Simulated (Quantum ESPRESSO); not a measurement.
Records of electronic-structure calculations.

**Bands by layer and vacuum level of the (100) face of wurtzite AlN (12-atom slab)**

The cell holds 12 atoms: 6 N and 6 Al. Cell: a = 3.113 Å, b = 4.981 Å, c = 19.291 Å, α = 90.0°, β = 90.0°, γ = 90.0°. It derives from AlN. How the cell was made: stoichiometric; both faces alike; atoms in the cell: 12.; then relaxed. Regions: L1, 2 atoms (1 Al and 1 N); L2, 2 atoms (1 N and 1 Al); L3, 2 atoms (1 Al and 1 N); mid, 2 atoms (1 Al and 1 N); rest, 4 atoms (2 Al and 2 N). Vacuum lies along c.

```xyz
12
Lattice="3.1130 0.0000 0.0000 0.0000 4.9810 0.0000 0.0000 0.0000 19.2905" Properties=species:S:1:pos:R:3
N     1.5565    0.6211   12.7551
Al    1.5565    2.3789   12.5620
Al    3.1130    0.0444   11.9754
N     3.1130    3.1245   11.9308
Al    3.1130    2.4905   10.0946
N     3.1130    0.5977   10.0946
Al    1.5565    0.0000    9.1959
N     1.5565    3.0882    9.1959
Al    1.5565    2.5349    7.3151
N     1.5565    0.6340    7.3598
N     3.1130    3.1116    6.5354
Al    3.1130   -0.1116    6.7285
```

- method: DFT, PBEsol, plane waves, ultrasoft GBRV pseudopotentials, scalar-relativistic
- program: Quantum ESPRESSO 7.5
- settings of one run: cutoff 544.2 eV, 8×6×1 k-mesh, fd occupations, smearing width 0.02 eV, gbrv-pbesol-1.5, 35 bands, photon energies (21.2, 60, 100, 1486.7, 9251.7) eV, gaussian fwhm 0.35 eV, lorentzian fwhm at zero 0.2 eV, lorentzian slope 0.08 eV per eV, sample temperature 20 K, light linear, analyser angle 10 deg from the beam (unpolarised) or the polarisation (linear), emission gaussian fwhm 0.8 eV, emission angle 75 deg from the normal, DOS method Gaussian
- notes: The affinity uses the Kohn–Sham gap, which is too small, so the true affinity is lower and the true ionisation potential usually higher.
- ionisation potential: 5.61 eV
- electron affinity (Kohn–Sham): 3.11 eV
- states held at the top: -0.44 eV at Γ (49 % on each face); -2.31 eV at Γ (49 % on each face)

The valence top of the (100) face of wurtzite AlN (12-atom slab) lies 5.61 eV below the vacuum and the lowest empty level 3.11 eV. The gap on the path is indirect, from a point between X and Γ to Γ.

Wall times in the study that this comes from, which may hold more runs than are used here (PBEsol, AlN, 12 atoms, cutoff 544.2 eV), on shared hosts:

| program | run | k-mesh | hardware | wall time |
| --- | --- | --- | --- | --- |
| Quantum ESPRESSO's pw.x | relaxation of atoms | 8×4×1 | 4 MPI ranks of Intel Xeon at 2.70GHz | 11 min |
| Quantum ESPRESSO's pw.x | SCF | 8×6×1 | 4 MPI ranks of Intel Xeon at 2.70GHz | 86 s |
| Quantum ESPRESSO's pp.x and average.x | post-processing | 8×6×1 | 1 thread of Intel Xeon at 2.70GHz | 3.8 s |
| Quantum ESPRESSO's projwfc.x | projections | 8×6×1 | 4 MPI ranks of Intel Xeon at 2.70GHz | 2.8 s |
| Quantum ESPRESSO's pw.x | bands at fixed density | – | 4 MPI ranks of Intel Xeon at 2.70GHz | 57 s |

Each time is that of one step. Some steps read the files of earlier runs, which need not all be listed here.

[Logs are printed without paths, hosts, clocks, repeated set-up lines and the standing remarks that a program may print on its own settings, such as how far it seeks lower states.]

[Hosts, paths, dates, database ids (printed as entryN), source tags and the programs' standing remarks are cut or masked in the printed files.]

[Maps of the electrostatic potential energy from the unnamed code leave out the sawtooth potential of an applied field or a dipole correction, so their vacuum need not be flat; work functions include it.]
